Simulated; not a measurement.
**H_S (+1) in a 54-atom cell of MgS (F-43m)**

One charge state (+1) of a hydrogen on a lattice site in MgS (F-43m), run in a cell of 54 host atoms with 1 S taken out and 1 H put in.

Program: an electronic-structure code. Level of theory: plane-wave PAW DFT, r2SCAN; relaxation and single points of a defect supercell at fixed charge in a uniform background. Results are calculated unless marked as measured.

## Step 1: The starting structure

The cell holds 54 atoms: 27 Mg, 26 S and 1 H. Its edges and angles: a = 12.014 Å, b = 12.014 Å, c = 12.014 Å, α = 60.0°, β = 60.0°, γ = 60.0°. It derives from MgS (space group F-43m). Nearest the centre at fractional (0.417, 0.417, 0.417): H28 at 0.00 Å, Mg29 at 2.45 Å, Mg45 at 2.45 Å, Mg33 at 2.45 Å, Mg27 at 2.45 Å, S16 at 4.00 Å, S24 at 4.00 Å, S12 at 4.00 Å. The cell carries charge +1.

As a file:

```xyz
54
Lattice="0.0000 8.4952 8.4952 8.4952 0.0000 8.4952 8.4952 8.4952 0.0000" Properties=species:S:1:pos:R:3 pbc="T T T"
Mg    0.0000    0.0000    0.0000
S     1.4159    1.4159    1.4159
Mg    2.8317    2.8317    0.0000
S     4.2476    4.2476    1.4159
Mg    5.6634    5.6634    0.0000
S     7.0793    7.0793    1.4159
Mg    2.8317    0.0000    2.8317
S     4.2476    1.4159    4.2476
Mg    5.6634    2.8317    2.8317
S     7.0793    4.2476    4.2476
Mg    8.4952    5.6634    2.8317
S     9.9110    7.0793    4.2476
Mg    5.6634    0.0000    5.6634
S     7.0793    1.4159    7.0793
Mg    8.4952    2.8317    5.6634
S     9.9110    4.2476    7.0793
Mg   11.3269    5.6634    5.6634
S    12.7427    7.0793    7.0793
Mg    0.0000    2.8317    2.8317
S     1.4159    4.2476    4.2476
Mg    2.8317    5.6634    2.8317
S     4.2476    7.0793    4.2476
Mg    5.6634    8.4952    2.8317
S     7.0793    9.9110    4.2476
Mg    2.8317    2.8317    5.6634
S     4.2476    4.2476    7.0793
Mg    5.6634    5.6634    5.6634
H     7.0793    7.0793    7.0793
Mg    8.4952    8.4952    5.6634
S     9.9110    9.9110    7.0793
Mg    5.6634    2.8317    8.4952
S     7.0793    4.2476    9.9110
Mg    8.4952    5.6634    8.4952
S     9.9110    7.0793    9.9110
Mg   11.3269    8.4952    8.4952
S    12.7427    9.9110    9.9110
Mg    0.0000    5.6634    5.6634
S     1.4159    7.0793    7.0793
Mg    2.8317    8.4952    5.6634
S     4.2476    9.9110    7.0793
Mg    5.6634   11.3269    5.6634
S     7.0793   12.7427    7.0793
Mg    2.8317    5.6634    8.4952
S     4.2476    7.0793    9.9110
Mg    5.6634    8.4952    8.4952
S     7.0793    9.9110    9.9110
Mg    8.4952   11.3269    8.4952
S     9.9110   12.7427    9.9110
Mg    5.6634    5.6634   11.3269
S     7.0793    7.0793   12.7427
Mg    8.4952    8.4952   11.3269
S     9.9110    9.9110   12.7427
Mg   11.3269   11.3269   11.3269
S    12.7427   12.7427   12.7427
```

Screening for the image-charge correction: ε∞ = 4.14, ε0 = 6.73, computed on the host (DFPT, PBEsol, on the r2SCAN cell), and a cell off the functional's own equilibrium shifts the ionic part.

The cell's shortest repeat is 12.0 Å.

## Step 2: Relaxing the atoms, r2SCAN

Random displacements of about 0.05 Å break the site symmetry at the start, so that the relaxation can reach a distorted minimum if there is one. Forces are taken at one point at (¼, ¼, ¼). The cell holds 1 electron fewer than the neutral one, with a uniform background that keeps it neutral on the whole.

qp1.relax/input.yaml reads:

```yaml
crystal:
  lattice:
    - [0.0, 2.83172021, 2.83172021]
    - [2.83172021, 0.0, 2.83172021]
    - [2.83172021, 2.83172021, 0.0]
  atoms:
    - { symbol: Mg, position: [0.0, 0.0, 0.0] }
    - { symbol: S, position: [0.25, 0.25, 0.25] }
  supercell: [3, 3, 3]
  defects: [{ substitution: { at: 27, symbol: H } }]
total_charge: 1
basis:
  ecutwfc: 500
  xc_grid: 2
hamiltonian:
  xc: r2scan
  pseudopotentials: { kind: paw, paw: { folder: soft_1 } }
kpoints:
  mp_grid: { grid: [1, 1, 1], shift: [0.25, 0.25, 0.25] }
scf:
  occupations: { method: fixed }
  max_iter: 60
output:
  forces: true
  charged_corrections: { epsilon: 4.14, static_epsilon: 6.73 }
relax:
  f_tol: 0.02
  max_steps: 80
  random_displacement: { amplitude: 0.05, seed: 2354 }
checkpoint:
  write: "../qp1.relax.run"
  compress: false
  write_wavefunctions: true
  write_every: 100000
```

On the command line:

```bash
> dft run input.yaml --threads 4 --pin off --max-ram 15073MiB --backend cpu --events-out ev --progress --plain --runs-dir out
```

Numbers of over 12 decimals in the logs are rounded to 6 here.

Log:

```text
[... repeated set-up lines and file paths are left out, and long positions are rounded to six places ...]
Engine: dft, aarch64-unknown-linux-gnu
Pseudopotentials: kind: paw
Pseudopotential: Mg, paw, valence charge 10, recommended cutoff 500 eV (meta_gga), soft_1/Mg.paw
Pseudopotential: S, paw, valence charge 6, recommended cutoff 500 eV (meta_gga), soft_1/S.paw
Pseudopotential: H, paw, valence charge 1, recommended cutoff 500 eV (meta_gga), soft_1/H.paw
Functional definition: r2SCAN
  parameter k0 = 0.174
  parameter k1 = 0.065
  parameter a1 = 4.9479
  exchange = r2scan_x(k0 = k0, k1 = k1, a1 = a1)
  correlation = r2scan_c
Crystal: 54 atoms, lattice volume = 1226.153 Å³
Basis set: ecut = 500 eV, 30923 PW (Γ), exchange–correlation on 180×180×180 points (8 copies of the dense FFT grid, shifted against one another)
Bands: 267, of which v1, the nominal top of the filled ones, is band 213 counted from 1 (212 counted from 0)
Symmetry: 1 space group operations
k-points: 1
Non-local potential: Mg, projectors of the file, l = 0: 3, l = 1: 2, l = 2: 1
Non-local potential: S, projectors of the file, l = 0: 2, l = 1: 2, l = 2: 1
Non-local potential: H, projectors of the file, l = 0: 2, l = 1: 1
PAW form: soft (Blöchl's): semilocal exchange-correlation on the pseudo side does not see the compensation charge
PAW frozen core: Mg, regenerated for the run's functional (the file was generated under x = pbe(κ = 0.804, μ = 0.219515), c = pbe(β = 0.066725))
PAW frozen core: S, regenerated for the run's functional (the file was generated under x = pbe(κ = 0.804, μ = 0.219515), c = pbe(β = 0.066725))
PAW one-centre angular grid: Mg, 302 points (default); XC on 224 Gauss nodes
PAW one-centre angular grid: S, 302 points (default); XC on 160 Gauss nodes
PAW one-centre angular grid: H, 302 points (default); XC on 160 Gauss nodes
Initial density: superposition of atomic densities (chi_scale 0.1, normalization cell, long waves kept (reshape's long-wave potential 0.16 eV rms))
Initial wavefunctions: pseudopotential atomic-orbital guess
Functional: x = r2scan, c = r2scan; τ floored in thin density (d = 2e-4 eV/Å³)
SCF iter   1: F=—  HF=-75666.749062 eV  |F-HF|=—  |Δ(HF+E_count)|=         —  Δρ=4.36e-2  dr2=2.01e1  dr2_τ=3.96e-1  ethr=3.10e-3  ⟨swp⟩=6.0  Hψ=767  notcnv=0  defer=50
preconditioner: auto → Resta (q_TF=auto, 2.288 Å⁻¹)  ε∞=3.1  [insulator: Δε(μ)=4.229 eV  Ē_g=10.618 eV  n_scr=258 (ndim 8)  ℏωp=15.4 eV  f_vac=0.000  ε∞_Penn≈3.1]
SCF iter   2: F=—  HF=-75666.497381 eV  |F-HF|=—  |Δ(HF+E_count)|=   2.52e-1  Δρ=2.20e-2  dr2=5.87e0  dr2_τ=1.09e-1  ethr=3.10e-3  ⟨swp⟩=3.0  Hψ=501  notcnv=0  defer=50
SCF iter   3: F=—  HF=-75668.406814 eV  |F-HF|=—  |Δ(HF+E_count)|=    1.91e0  Δρ=4.00e-3  dr2=2.65e-1  dr2_τ=4.77e-3  ethr=1.38e-3  ⟨swp⟩=3.0  Hψ=302  notcnv=0  defer=51
SCF iter   4: F=—  HF=-75668.518750 eV  |F-HF|=—  |Δ(HF+E_count)|=   1.12e-1  Δρ=9.31e-4  dr2=9.09e-3  dr2_τ=1.82e-4  ethr=6.22e-5  ⟨swp⟩=3.0  Hψ=325  notcnv=0  defer=52
SCF iter   5: F=—  HF=-75668.525634 eV  |F-HF|=—  |Δ(HF+E_count)|=   6.88e-3  Δρ=1.41e-4  dr2=3.03e-4  dr2_τ=1.67e-5  ethr=2.13e-6  ⟨swp⟩=2.0  Hψ=381  notcnv=0  defer=52
SCF iter   6: F=—  HF=-75668.525729 eV  |F-HF|=—  |Δ(HF+E_count)|=   9.49e-5  Δρ=4.24e-5  dr2=2.21e-5  dr2_τ=1.02e-6  ethr=7.10e-8  ⟨swp⟩=2.0  Hψ=405  notcnv=0  defer=52
SCF iter   7: F=-75668.525740 eV  HF=-75668.525739 eV  |F-HF|=6.12e-7  |Δ(HF+E_count)|=   9.96e-6  Δρ=7.71e-6  dr2=8.87e-7  dr2_τ=6.17e-8  ethr=2.35e-9  ⟨swp⟩=4.0  Hψ=801  notcnv=0
SCF 1 converged in 7 iterations: F = -75668.525740 eV  dr2 = 8.87e-7
  greatest PAW one-centre occupation: 1.000 electrons in one spin orbital (limit 2), on the Mg atom at site 6 (counted from 0), in its partial waves of l = 0
relax step   1: F+E_penalty+E_count = -75668.52573951 eV  Δ(F+E_penalty+E_count) = +0.000e0 eV  max|allowed force component| = 6.889e-1 eV/Å  Δτ_max = 0.0000 Å  (7 SCF iters, dr2 threshold 1.00e-5 eV, accepted)
[... the SCF cycles and remarks between the steps are left out from here to the last step ...]
relax step   2: F+E_penalty+E_count = -75669.04943346 eV  Δ(F+E_penalty+E_count) = -5.237e-1 eV  max|allowed force component| = 2.210e-1 eV/Å  Δτ_max = 0.0964 Å  (6 SCF iters, dr2 threshold 2.97e-5 eV, accepted)
relax step   3: F+E_penalty+E_count = -75669.11530863 eV  Δ(F+E_penalty+E_count) = -6.588e-2 eV  max|allowed force component| = 1.090e-2 eV/Å  Δτ_max = 0.0345 Å  (5 SCF iters, dr2 threshold 3.05e-6 eV, accepted)
iter 1 solved again at ethr=3.84e-10 eV; its pass at ethr=3.10e-3 eV (dr2=1.64e-6 eV) is discarded
SCF iter   1: F=—  HF=-75669.115308 eV  |F-HF|=—  |Δ(HF+E_count)|=         —  Δρ=1.01e-5  dr2=1.64e-6  dr2_τ=1.23e-7  ethr=3.84e-10  ⟨swp⟩=1.0  Hψ=645  notcnv=0  defer=50
SCF iter   2: F=—  HF=-75669.115308 eV  |F-HF|=—  |Δ(HF+E_count)|=   6.41e-7  Δρ=6.06e-6  dr2=6.43e-7  dr2_τ=9.45e-9  ethr=3.84e-10  ⟨swp⟩=2.0  Hψ=287  notcnv=0  defer=50
SCF iter   3: F=-75669.115309 eV  HF=-75669.115309 eV  |F-HF|=1.72e-8  |Δ(HF+E_count)|=   5.26e-7  Δρ=1.16e-6  dr2=2.95e-8  dr2_τ=1.88e-9  ethr=2.35e-11  ⟨swp⟩=3.0  Hψ=844  notcnv=0
SCF 4 converged in 3 iterations: F = -75669.115309 eV  dr2 = 2.95e-8
relax step   4: F+E_penalty+E_count = -75669.11530899 eV  Δ(F+E_penalty+E_count) = -3.630e-7 eV  max|allowed force component| = 1.073e-2 eV/Å  Δτ_max = 0.0000 Å  (3 SCF iters, accepted)
NSCF: frozen V_eff on 1 k-points
the band table was solved once a step of the walk had ended and its energy, with any forces and stress, was formed, with the checks that follow a solve (1314 applications of the Hamiltonian). They found nothing against the state; [...]
iter 1 solved again at ethr=6.93e-12 eV; its pass at ethr=3.10e-3 eV (dr2=2.95e-8 eV) is discarded
SCF iter   1: F=—  HF=-75669.115309 eV  |F-HF|=—  |Δ(HF+E_count)|=         —  Δρ=1.16e-6  dr2=2.95e-8  dr2_τ=1.89e-9  ethr=6.93e-12  ⟨swp⟩=1.0  Hψ=745  notcnv=0
SCF iter   2: F=-75669.115309 eV  HF=-75669.115309 eV  |F-HF|=7.97e-9  |Δ(HF+E_count)|=   1.26e-8  Δρ=7.79e-7  dr2=1.36e-8  dr2_τ=1.00e-10  ethr=6.93e-12  ⟨swp⟩=3.0  Hψ=563  notcnv=0
SCF 5 converged in 2 iterations: F = -75669.115309 eV  dr2 = 1.36e-8
NSCF: frozen V_eff on 1 k-points
the band table was solved once a step of the walk had ended and its energy, with any forces and stress, was formed, with the checks that follow a solve (895 applications of the Hamiltonian). They found nothing against the state; [...]
SCF converged after 2 iterations
Free energy (F): -75669.115309 eV
Harris-Foulkes:  -75669.115309 eV  (|F-HF|=7.97e-9)
Internal energy: -75669.115309 eV  (E = F + TS)
E sigma→0 (E₀):  -75669.115309 eV
Fermi energy:    2.702726 eV
--- Per-component energies (eV) ---
  E_band       = -10519.841420
  E_kinetic    = 4666.330777
  E_local      = -53752.628194  (includes V_loc(G=0)·N_el)
  E_nonlocal   = 6155.986927
  E_hartree    = 18712.741172
  E_xc         = -2885.958845
  E_vxc        = -3324.410338  (∫ρ·V_xc dr)
  E_paw        = -24278.234328  (= ΣΔE_a)
  E_vpaw       = -1864.408681  (= ΣTr[D̂ρ^β])
  E_aug_tail   = -0.000610  (compensation charges beyond the density's cutoff)
  E_vtau       = 173.807045  (kinetic-family band-sum trace: ∫τ·v_τ [+ j·A + Jᵃ·Aᵃ] dr)
  E_ewald      = -24283.790656
  E_core_change = -3.561552  (= ΣΔE_core)
  E_smearing   = -0.000000  (= −TS)
  E_closure    = -0.000000  (closes the sum)
  E_deformation_potential = 10.281317  (in the stress; not in F)
  Σ components = -75669.115309   (vs F -75669.115309, Δ=0.00e0)
--- Forces (eV/Å), atoms counted from 1 ---
  atom   1  Mg    -0.00317346    -0.00077497    -0.00296845
  atom   2  S     -0.00066429     0.00053931     0.00379492
  [... 9 atoms left out ...]
  atom  12  S     -0.00586973    -0.00075517     0.00245647
  [... 3 atoms left out ...]
  atom  16  S      0.00181545     0.00484318    -0.00252949
  [... 7 atoms left out ...]
  atom  24  S     -0.00061514    -0.00258191     0.00572526
  [... 2 atoms left out ...]
  atom  27  Mg    -0.00542961    -0.00580635    -0.00425823
  atom  28  H      0.00409669     0.00381962     0.00193727
  atom  29  Mg    -0.00046996     0.00590646     0.00008296
  atom  30  S     -0.00366572    -0.00147228     0.00101484
  [... 1 atom left out ...]
  atom  32  S     -0.00243852     0.00226209    -0.00342813
  atom  33  Mg    -0.00032250     0.00104730     0.00019655
  [... 11 atoms left out ...]
  atom  45  Mg    -0.00255080    -0.00384892     0.00190414
  [... 9 atoms left out ...]
  max |Σ_I F_I| component: 1.22e-2 eV/Å
--- Charged-cell corrections in eV (Makov–Payne, q = +1.000 e, ε = 6.730) ---
  F (periodic)     = -75669.115309  (uncorrected; the corrections below are reported, never added to it)
  E_corr1          = +0.288690  (monopole, q²α_M/2εL)
  F Makov-Payne    = -75668.826619  (F + E_corr1; no measured alignment; for a localised charge, not one spread in a band: unchecked)
  no potential alignment in this run, which stands beside a crystal: run the host's input off dft write-host-input, and read the two finished runs by dft place-levels (neither reads a slab, a wire or a sheet, whose cell leaves a vacuum)
--- Band table (eV) ---
  k-point 0: bands = ["-74.4561", "-74.4428", "-74.4395", "-74.4364", [... 259 left out ...] "10.8332", "10.9656", "10.9669", "11.0303"]
--- Relaxed structure (4 steps of the walk, 4 accepted, 0 SCFs on fresh bases) ---
  F+E_penalty+E_count = -75669.11530899 eV   max|allowed force component| = 1.073e-2 eV/Å
  atoms:
    - { symbol: Mg, position: [-0.000426, 1.3127126948146939e-5, -0.000115] }
    - { symbol: S, position: [0.083123, 0.083352, 0.083421] }
    [... 9 atoms left out ...]
    - { symbol: S, position: [0.084702, 0.417281, 0.747231] }
    [... 3 atoms left out ...]
    - { symbol: S, position: [0.085113, 0.746674, 0.417171] }
    [... 7 atoms left out ...]
    - { symbol: S, position: [0.417099, 0.085431, 0.746800] }
    [... 2 atoms left out ...]
    - { symbol: Mg, position: [0.331603, 0.332083, 0.332000] }
    - { symbol: H, position: [0.416095, 0.416892, 0.416196] }
    - { symbol: Mg, position: [0.331243, 0.332043, 0.671389] }
    - { symbol: S, position: [0.416780, 0.417422, 0.747158] }
    [... 1 atom left out ...]
    - { symbol: S, position: [0.417191, 0.747419, 0.084815] }
    - { symbol: Mg, position: [0.331676, 0.671378, 0.331416] }
    [... 11 atoms left out ...]
    - { symbol: Mg, position: [0.671188, 0.331822, 0.331749] }
    [... 9 atoms left out ...]
```

Run time: 89 s. Hardware: 4 threads of Arm Neoverse V2, shared host; peak memory 2.8 GiB; 5.7 min of CPU time.

Relaxation path:

```
step  energy less that of the first step (eV)  largest force component (eV/Å)
   1                                   0.0000                          0.6889
   2                                  -0.5237                          0.2210
   3                                  -0.5896                          0.0109
   4                                  -0.5896                          0.0107
```

The atoms that moved most (Å, from the sites as typed, ahead of the random displacement, the mean shift of all atoms taken out):

```
atom      dx      dy      dz  length
Mg29   0.028   0.025  -0.028   0.047
Mg45  -0.027   0.027   0.026   0.047
Mg33   0.023  -0.028   0.027   0.045
Mg27  -0.023  -0.024  -0.024   0.041
 S16  -0.025   0.022  -0.012   0.035
 S26   0.024   0.021   0.008   0.033
 S22   0.021   0.010   0.023   0.033
 S24  -0.010  -0.021   0.022   0.032
```

The largest force component ends at 0.0107 eV/Å, within the tolerance of 0.02 eV/Å. The energy fell by 0.59 eV, counted from the randomly displaced start.

Neighbours of H28 at the end:

```
atom  distance (Å)
Mg27         2.487
Mg33         2.496
Mg45         2.502
Mg29         2.503
 S26         3.966
 S16         3.969
 S10         3.970
 S22         3.970
 S44         3.974
 S32         3.976
 S24         3.977
 S34         3.977
 S40         3.979
 S12         3.979
 S46         3.981
 S30         3.983
```

(Part 1 of 2 ends here.)

[Logs are printed without paths, hosts, clocks, repeated set-up lines and the standing remarks that a program may print on its own settings, such as how far it seeks lower states.]

[Hosts, paths, dates, database ids (printed as entryN), source tags and the programs' standing remarks are cut or masked in the printed files.]

[A defect's name tells the site on which it was built; relaxed atoms can leave that site.]

[For some hosts the program warned that the k-mesh of the response run may be too coarse for force constants and the static dielectric constant; such warnings are not shown here.]
